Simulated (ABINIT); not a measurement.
## Ca2Sn (Fm-3m): G0W0 with ABINIT, start to end

Aim: the G0W0 gap of Ca2Sn (Fm-3m) on PBEsol, step by step.

Method: PBEsol and many-body steps on it, plane waves, in ABINIT 10.8.3.

## 1. The starting structure

It takes space group Fm-3m (No. 225, cubic). Conventional cell: a = 7.561 Å, b = 7.561 Å, c = 7.561 Å, α = 90.00°, β = 90.00°, γ = 90.00°. Nearest to Ca lie 4 Sn at 3.27 Å. Nearest to Sn lie 8 Ca at 3.27 Å. Farther neighbours are not listed.

The cell and positions are those that the Materials Project relaxed with its own functionals (PBE, PBE+U or r2SCAN), kept fixed.

## 2. Ground state

This step: ABINIT 10.8.3; DFT, PBEsol, plane waves, norm-conserving pseudopotentials.

The ground-state density comes first.

Input file run.abi:

```
acell 3*1.0 Angstrom
rprim 
  0.000000000000 3.780530860000 3.780530860000
  3.780530860000 0.000000000000 3.780530860000
  3.780530860000 3.780530860000 -0.000000000000
ntypat 2
znucl 20 50
natom 3
typat 1 1 2
xred 
  0.750000000000 0.750000000000 0.750000000000
  0.250000000000 0.250000000000 0.250000000000
  0.000000000000 0.000000000000 0.000000000000
pp_dirpath "pseudos"
pseudos "Ca.upf, Sn.upf"
ecut 38
ngkpt 6 6 6
nshiftk 1
shiftk 0 0 0
kptopt 1
chksymbreak 0
nband 26
occopt 1
tolvrs 1e-10
nstep 60
prtwf 0
optforces 0
optstress 0
indata_prefix "in"
outdata_prefix "out"
tmpdata_prefix "tmp"
```

The run is started by

```console
$ OMP_NUM_THREADS=1 mpirun -n 4 abinit run.abi > log
```

Numbers of over 12 decimals in the logs are rounded to 6 here.

Output:

```text
.Version 10.8.3 of ABINIT. v10.8.2 released Aug 2026.

 Symmetries : space group Fm -3 m (#225); Bravais cF (face-center cubic)
================================================================================
 Values of the parameters that define the memory need of the present run
     intxc =       0    ionmov =       0      iscf =       7    lmnmax =       6
     lnmax =       6     mgfft =      60  mpssoang =       3    mqgrid =    3001
     natom =       3  nloc_mem =       1    nspden =       1   nspinor =       1
    nsppol =       1      nsym =      48    n1xccc =    2501    ntypat =       2
    occopt =       1   xclevel =       2
-    mband =          26        mffmem =           1         mkmem =           4
       mpw =        8178          nfft =      216000          nkpt =          16
================================================================================
  Rough estimation (10% accuracy) of disk space for files :
================================================================================

--------------------------------------------------------------------------------
------------- Echo of variables that govern the present computation ------------
--------------------------------------------------------------------------------
 -outvars: echo values of preprocessed input variables --------
            acell      1.8897261259E+00  1.8897261259E+00  1.8897261259E+00 Bohr

      chksymbreak           0
             ecut      3.80000000E+01 Hartree
-          fftalg         312

              ixc     -116133
              kpt      0.00000000E+00  0.00000000E+00  0.00000000E+00
                       1.66666667E-01  0.00000000E+00  0.00000000E+00
                       3.33333333E-01  0.00000000E+00  0.00000000E+00
                       5.00000000E-01  0.00000000E+00  0.00000000E+00
                       1.66666667E-01  1.66666667E-01  0.00000000E+00
                       3.33333333E-01  1.66666667E-01  0.00000000E+00
                       5.00000000E-01  1.66666667E-01  0.00000000E+00
                      -3.33333333E-01  1.66666667E-01  0.00000000E+00
                      -1.66666667E-01  1.66666667E-01  0.00000000E+00
   [... 5 further rows ...]
                      -3.33333333E-01  3.33333333E-01  1.66666667E-01
                      -3.33333333E-01  5.00000000E-01  1.66666667E-01
         kptrlatt        6    0    0      0    6    0      0    0    6
          kptrlen      6.06202751E+01
P           mkmem           4
            natom           3
            nband          26
            ngfft          60      60      60
             nkpt          16
            nstep          60
             nsym          48
           ntypat           2
              occ      2.000000  2.000000  2.000000  2.000000  2.000000  2.000000
                       2.000000  2.000000  2.000000  2.000000  2.000000  2.000000
                       2.000000  2.000000  2.000000  2.000000  2.000000  2.000000
                       2.000000  2.000000  2.000000  0.000000  0.000000  0.000000
                       0.000000  0.000000
        optforces           0
        optstress           0
            prtwf           0
            rprim      0.0000000000E+00  3.7805308600E+00  3.7805308600E+00
[...]
spgroup         225

           tolvrs      1.00000000E-10

             xred      7.5000000000E-01  7.5000000000E-01  7.5000000000E-01
[...]
znucl       20.00000   50.00000

================================================================================

 chkinp: Checking input parameters for consistency.

================================================================================
== DATASET  1 ==================================================================
-   mpi_nproc: 4, omp_nthreads: 1 (-1 if OMP is not activated)

--- !DatasetInfo
iteration_state: {dtset: 1, }
dimensions: {natom: 3, nkpt: 16, mband: 26, nsppol: 1, nspinor: 1, nspden: 1, mpw: 8178, }
cutoff_energies: {ecut:  38.0, pawecutdg:  -1.0, }
electrons: {nelect:   4.20000000E+01, charge:   0.00000000E+00, occopt:   1.00000000E+00, tsmear:   1.00000000E-02, }

 Real(R)+Recip(G) space primitive vectors, cartesian coordinates (Bohr,Bohr^-1):
 R(1)=  0.0000000  7.1441679  7.1441679  G(1)= -0.0699872  0.0699872  0.0699872
 R(2)=  7.1441679  0.0000000  7.1441679  G(2)=  0.0699872 -0.0699872  0.0699872
 R(3)=  7.1441679  7.1441679  0.0000000  G(3)=  0.0699872  0.0699872 -0.0699872
 Unit cell volume ucvol=  7.2926431E+02 bohr^3
 Angles (23,13,12)=  6.00000000E+01  6.00000000E+01  6.00000000E+01 degrees

 getcut: wavevector=  0.0000  0.0000  0.0000  ngfft=  60  60  60
         ecut(hartree)=     38.000   => boxcut(ratio)=   2.14007

--- Pseudopotential description ------------------------------------------------
- Ca Generated using ONCVPSP code by D. R. Hamann
- 20.00000  10.00000  180301                  znucl, zion, pspdat
12 -116133 2 -1 1746                          pspcod,pspxc,lmax,lloc,mmax
     nproj     2     2     2
  pspatm : epsatm=   12.46101000
         --- l  ekb(1:nproj) -->
[...]
pspatm: atomic psp has been read  and splines computed

- Sn Generated using ONCVPSP code by D. R. Hamann
- 50.00000  22.00000  180301                  znucl, zion, pspdat
12 -116133 2 -1 1628                          pspcod,pspxc,lmax,lloc,mmax
     nproj     2     2     2
  pspatm : epsatm=   27.40034533
         --- l  ekb(1:nproj) -->
[...]
pspatm: atomic psp has been read  and splines computed

   2.19753934E+03                                ecore*ucvol(ha*bohr**3)
--------------------------------------------------------------------------------

_setup2: Arith. and geom. avg. npw (full set) are    8161.384    8161.369

================================================================================

--- !BeginCycle
iteration_state: {dtset: 1, }
solver: {iscf: 7, nstep: 60, nline: 4, wfoptalg: 0, }
tolerances: {tolvrs: 1.00E-10, }

     iter   Etot(hartree)      deltaE(h)  residm     vres2
 ETOT  1  -298.05510349394    -2.981E+02 5.433E-01 4.455E+01
 ETOT  2  -298.76629209565    -7.112E-01 9.173E-03 1.364E+02
 ETOT  3  -298.77183437419    -5.542E-03 3.480E-03 5.941E+01
 ETOT  4  -298.77536236712    -3.528E-03 1.509E-03 2.429E+00
 ETOT  5  -298.77551711575    -1.547E-04 1.159E-03 3.817E-01
 ETOT  6  -298.77554393807    -2.682E-05 7.157E-04 2.040E-02
 ETOT  7  -298.77554479480    -8.567E-07 7.424E-04 3.754E-03
 ETOT  8  -298.77554504031    -2.455E-07 2.790E-04 9.167E-05
 ETOT  9  -298.77554504734    -7.022E-09 1.023E-03 9.861E-07
 ETOT 10  -298.77554504747    -1.331E-10 3.876E-04 8.766E-09
 ETOT 11  -298.77554504746     9.493E-12 1.277E-03 2.951E-09
 ETOT 12  -298.77554504744     2.410E-11 3.881E-04 2.444E-10
 ETOT 13  -298.77554504743     5.514E-12 1.052E-03 2.900E-12

 At SCF step   13       vres2   =  2.90E-12 < tolvrs=  1.00E-10 =>converged.

--- !ResultsGS
iteration_state: {dtset: 1, }
comment   : Summary of ground state results
lattice_vectors:
- [  0.0000000,   7.1441679,   7.1441679, ]
- [  7.1441679,   0.0000000,   7.1441679, ]
- [  7.1441679,   7.1441679,  -0.0000000, ]
lattice_lengths: [  10.10338,   10.10338,   10.10338, ]
lattice_angles: [ 60.000,  60.000,  60.000, ] # degrees, (23, 13, 12)
lattice_volume:   7.2926431E+02
convergence: {deltae:  5.514E-12, res2:  2.900E-12, residm:  1.052E-03, diffor:  0.000E+00, }
etotal    :  -2.98775545E+02
entropy   :   0.00000000E+00
fermie    :   1.51147567E-01
cartesian_stress_tensor: null
pressure_GPa: null
xred      :
- [  7.5000E-01,   7.5000E-01,   7.5000E-01, Ca]
- [  2.5000E-01,   2.5000E-01,   2.5000E-01, Ca]
- [  0.0000E+00,   0.0000E+00,   0.0000E+00, Sn]
cartesian_forces: null
force_length_stats: {min: null, max: null, mean: null, }

 Integrated electronic density in atomic spheres:
 ------------------------------------------------
 Atom  Sphere_radius  Integrated_density
[...]
2        2.00000          7.58041885
    3        2.00000         18.55698282
================================================================================

 ----iterations are completed or convergence reached----

 Mean square residual over all n,k,spin=   36.465E-07; max=  10.516E-04
 reduced coordinates (array xred) for    3 atoms
       0.750000000000      0.750000000000      0.750000000000
       0.250000000000      0.250000000000      0.250000000000
       0.000000000000      0.000000000000      0.000000000000
 rms dE/dt=  0.0000E+00; max dE/dt=  0.0000E+00; dE/dt below (all hartree)
    1       0.000000000000      0.000000000000      0.000000000000
    2       0.000000000000      0.000000000000      0.000000000000
    3       0.000000000000      0.000000000000      0.000000000000

 cartesian coordinates (angstrom) at end:
    1      5.670796     5.670796     5.670796
    2      1.890265     1.890265     1.890265
    3      0.000000     0.000000     0.000000
 length scales=  1.889726125908  1.889726125908  1.889726125908 bohr
              =  1.000000000000  1.000000000000  1.000000000000 angstroms
 prteigrs : about to open file out_EIG
 Fermi (or HOMO) energy (hartree) =   0.15115   Average Vxc (hartree)=  -0.31361
 Eigenvalues (hartree) for nkpt=  16  k points:
 kpt#   1, nband= 26, wtk=  0.00463, kpt=  0.0000  0.0000  0.0000 (reduced coord)
  -4.53376   -2.90974   -2.90974   -2.90974   -1.34743   -1.34662   -0.65354   -0.65354
  -0.65354   -0.65016   -0.65016   -0.65016   -0.56603   -0.56603   -0.56603   -0.56560
  -0.56560   -0.08957    0.14357    0.14357    0.14357    0.21096    0.22062    0.22062
   0.31453    0.31453
 prteigrs : prtvol=0 or 1, do not print more k-points.

--- !EnergyTerms
iteration_state     : {dtset: 1, }
comment             : Components of total free energy in Hartree
kinetic             :  1.03300817980214E+02
hartree             :  1.12248355109394E+02
xc                  : -4.13100577685002E+01
Ewald energy        : -1.42063285944871E+02
psp_core            :  3.01336471806326E+00
local_psp           : -3.34132843867356E+02
non_local_psp       :  1.68104725626120E-01
total_energy        : -2.98775545047430E+02
total_energy_eV     : -8.13009675713911E+03
band_energy         : -4.47844340211549E+01

== END DATASET(S) ==============================================================
================================================================================

 -outvars: echo values of variables after computation  --------
           etotal     -2.9877554505E+02
            nband          26
             nkpt          16
          spgroup         225
 [... the other variables as echoed above ...]

 Calculation completed.
```

Wall time 1.7 min (4 MPI ranks of AMD EPYC 7571, shared host); peak memory 0.57 GiB.

This step gave:

| Quantity | Value |
| --- | --- |
| total energy | -8130.0968 eV |
| gap | 0.6338 eV |
| k of the valence top | 0.5, 0, 0 |
| k of the conduction bottom | 0.5, 0.5, 0 |
| least direct gap | 0.6977 eV |

The gap is indirect, with the least direct gap 0.06 eV higher.

## 3. Empty states on the mesh, 2×2×2 mesh, 71 bands

The sums over transitions need many empty states on a uniform mesh; this step solves for them.

Changes to run.abi since step 2:

```diff
@@ -16,3 +16,3 @@
 ecut 38
-ngkpt 6 6 6
+ngkpt 2 2 2
 nshiftk 1
@@ -21,9 +21,10 @@
 chksymbreak 0
-nband 26
-occopt 1
-tolvrs 1e-10
+iscf -2
+irdden 1
+istwfk *1
+nband 71
+nbdbuf 6
+tolwfr 1e-09
 nstep 60
-prtwf 0
-optforces 0
-optstress 0
+prtvol 0
 indata_prefix "in"
```

Output:

```text
.Version 10.8.3 of ABINIT. v10.8.2 released Aug 2026.

 Symmetries : space group Fm -3 m (#225); Bravais cF (face-center cubic)
[... echo of the input left out ...]
== DATASET  1 ==================================================================
-   mpi_nproc: 4, omp_nthreads: 1 (-1 if OMP is not activated)
-    --> not optimal distribution: autoparal keyword recommended in input file <--

--- !DatasetInfo
iteration_state: {dtset: 1, }
dimensions: {natom: 3, nkpt: 3, mband: 71, nsppol: 1, nspinor: 1, nspden: 1, mpw: 8192, }
cutoff_energies: {ecut:  38.0, pawecutdg:  -1.0, }
electrons: {nelect:   4.20000000E+01, charge:   0.00000000E+00, occopt:   1.00000000E+00, tsmear:   1.00000000E-02, }

 Real(R)+Recip(G) space primitive vectors, cartesian coordinates (Bohr,Bohr^-1):
 R(1)=  0.0000000  7.1441679  7.1441679  G(1)= -0.0699872  0.0699872  0.0699872
 R(2)=  7.1441679  0.0000000  7.1441679  G(2)=  0.0699872 -0.0699872  0.0699872
 R(3)=  7.1441679  7.1441679  0.0000000  G(3)=  0.0699872  0.0699872 -0.0699872
 Unit cell volume ucvol=  7.2926431E+02 bohr^3
 Angles (23,13,12)=  6.00000000E+01  6.00000000E+01  6.00000000E+01 degrees

 getcut: wavevector=  0.0000  0.0000  0.0000  ngfft=  60  60  60
         ecut(hartree)=     38.000   => boxcut(ratio)=   2.14007

--- Pseudopotential description ------------------------------------------------
- Ca Generated using ONCVPSP code by D. R. Hamann
- 20.00000  10.00000  180301                  znucl, zion, pspdat
12 -116133 2 -1 1746                          pspcod,pspxc,lmax,lloc,mmax
     nproj     2     2     2
  pspatm : epsatm=   12.46101000
         --- l  ekb(1:nproj) -->
             0   10.054847    0.973777
             1    2.998958    0.458102
             2   -3.447298   -1.091650
 pspatm: atomic psp has been read  and splines computed

- Sn Generated using ONCVPSP code by D. R. Hamann
- 50.00000  22.00000  180301                  znucl, zion, pspdat
12 -116133 2 -1 1628                          pspcod,pspxc,lmax,lloc,mmax
     nproj     2     2     2
  pspatm : epsatm=   27.40034533
         --- l  ekb(1:nproj) -->
[...]
pspatm: atomic psp has been read  and splines computed

--------------------------------------------------------------------------------

================================================================================
 prteigrs : about to open file out_EIG
 Non-SCF case, kpt    1 (  0.00000  0.00000  0.00000), residuals and eigenvalues=
  7.28E-10  2.97E-10  4.58E-10  3.83E-10  3.17E-10  2.72E-10  1.69E-10  2.49E-10
  3.08E-10  2.67E-10  3.51E-10  7.80E-10  2.97E-10  4.77E-10  9.13E-10  3.61E-10
  5.96E-10  1.31E-10  2.53E-10  4.02E-10  6.38E-10  6.61E-10  1.17E-10  1.68E-10
[...]
7.66E-10  3.90E-10  2.51E-08  3.95E-07  1.13E-06  9.75E-06  2.20E-07
 -4.5338E+00 -2.9097E+00 -2.9097E+00 -2.9097E+00 -1.3474E+00 -1.3466E+00
 -6.5354E-01 -6.5354E-01 -6.5354E-01 -6.5016E-01 -6.5016E-01 -6.5016E-01
 -5.6603E-01 -5.6603E-01 -5.6603E-01 -5.6560E-01 -5.6560E-01 -8.9574E-02
[...]
9.7623E-01  9.7623E-01  9.8487E-01  9.8487E-01  9.8487E-01  9.8504E-01
  9.8875E-01  9.8875E-01  9.8875E-01  1.0017E+00  1.0017E+00  1.0017E+00
  1.0412E+00  1.0488E+00  1.0488E+00  1.0681E+00  1.1127E+00
 prteigrs : prtvol=0 or 1, do not print more k-points.

--- !ResultsGS
iteration_state: {dtset: 1, }
comment   : Summary of ground state results
lattice_vectors:
- [  0.0000000,   7.1441679,   7.1441679, ]
- [  7.1441679,   0.0000000,   7.1441679, ]
- [  7.1441679,   7.1441679,  -0.0000000, ]
lattice_lengths: [  10.10338,   10.10338,   10.10338, ]
lattice_angles: [ 60.000,  60.000,  60.000, ] # degrees, (23, 13, 12)
lattice_volume:   7.2926431E+02
convergence: {deltae:  0.000E+00, res2:  0.000E+00, residm:  9.931E-10, diffor:  0.000E+00, }
etotal    :  -2.98775545E+02
entropy   :   0.00000000E+00
fermie    :   1.51147567E-01
cartesian_stress_tensor: null
pressure_GPa: null
xred      :
- [  7.5000E-01,   7.5000E-01,   7.5000E-01, Ca]
- [  2.5000E-01,   2.5000E-01,   2.5000E-01, Ca]
- [  0.0000E+00,   0.0000E+00,   0.0000E+00, Sn]
cartesian_forces: null
force_length_stats: {min: null, max: null, mean: null, }

 Integrated electronic density in atomic spheres:
 ------------------------------------------------
 Atom  Sphere_radius  Integrated_density
[...]
================================================================================

 ----iterations are completed or convergence reached----

 Mean square residual over all n,k,spin=   44.019E-11; max=  99.306E-11
 reduced coordinates (array xred) for    3 atoms
[...]
0.250000000000      0.250000000000      0.250000000000
       0.000000000000      0.000000000000      0.000000000000

 cartesian coordinates (angstrom) at end:
    1      5.670796     5.670796     5.670796
    2      1.890265     1.890265     1.890265
    3      0.000000     0.000000     0.000000
 length scales=  1.889726125908  1.889726125908  1.889726125908 bohr
              =  1.000000000000  1.000000000000  1.000000000000 angstroms
 prteigrs : about to open file out_EIG
 Eigenvalues (hartree) for nkpt=   3  k points:
 kpt#   1, nband= 71, wtk=  0.12500, kpt=  0.0000  0.0000  0.0000 (reduced coord)
[...]
0.83637    0.83637    0.84155    0.84155    0.84155    0.97623    0.97623    0.97623
   0.98487    0.98487    0.98487    0.98504    0.98875    0.98875    0.98875    1.00174
   1.00174    1.00174    1.04120    1.04877    1.04877    1.06813    1.11267
 prteigrs : prtvol=0 or 1, do not print more k-points.

== END DATASET(S) ==============================================================
================================================================================

 -outvars: echo values of variables after computation  --------
            nband          71
             nkpt           3
          spgroup         225
 [... the other variables as echoed above ...]

 Calculation completed.
```

It took 53 s on 4 MPI ranks; peak memory 0.38 GiB.

This step gave:

```
gap                                                           : 0.6338 eV
k of the valence top                                          : 0.5, 0, 0
k of the conduction bottom                                    : 0.5, 0.5, 0
least direct gap                                              : 0.6977 eV
k points computed                                             : 3
lowest point of the top converged band, above the valence top : 23.15 eV
```

On this mesh the gap is 0.634 eV.

(Part 1 of 2 ends here.)

[Paths, hosts, dates, memory and timing lines, banners, echoed tables and standing remarks are left out of the program output.]

[Logs are printed without paths, hosts, clocks, repeated set-up lines and the standing remarks that a program may print on its own settings, such as how far it seeks lower states.]

[Runs of the session that timed out or met a known fault of the program may be left out.]

[Hosts, paths, dates, database ids (printed as entryN), source tags and the programs' standing remarks are cut or masked in the printed files.]

[G0W0 gaps are taken among the corrected bands and points alone; a level outside them can change the order at an edge.]

[Where the unnamed code stands beside ABINIT at settings called matched, ABINIT's density can come from a denser mesh and the files from another edition; pairs whose starting gaps differed by over 0.03 eV were left out, so agreement reads better than it is.]
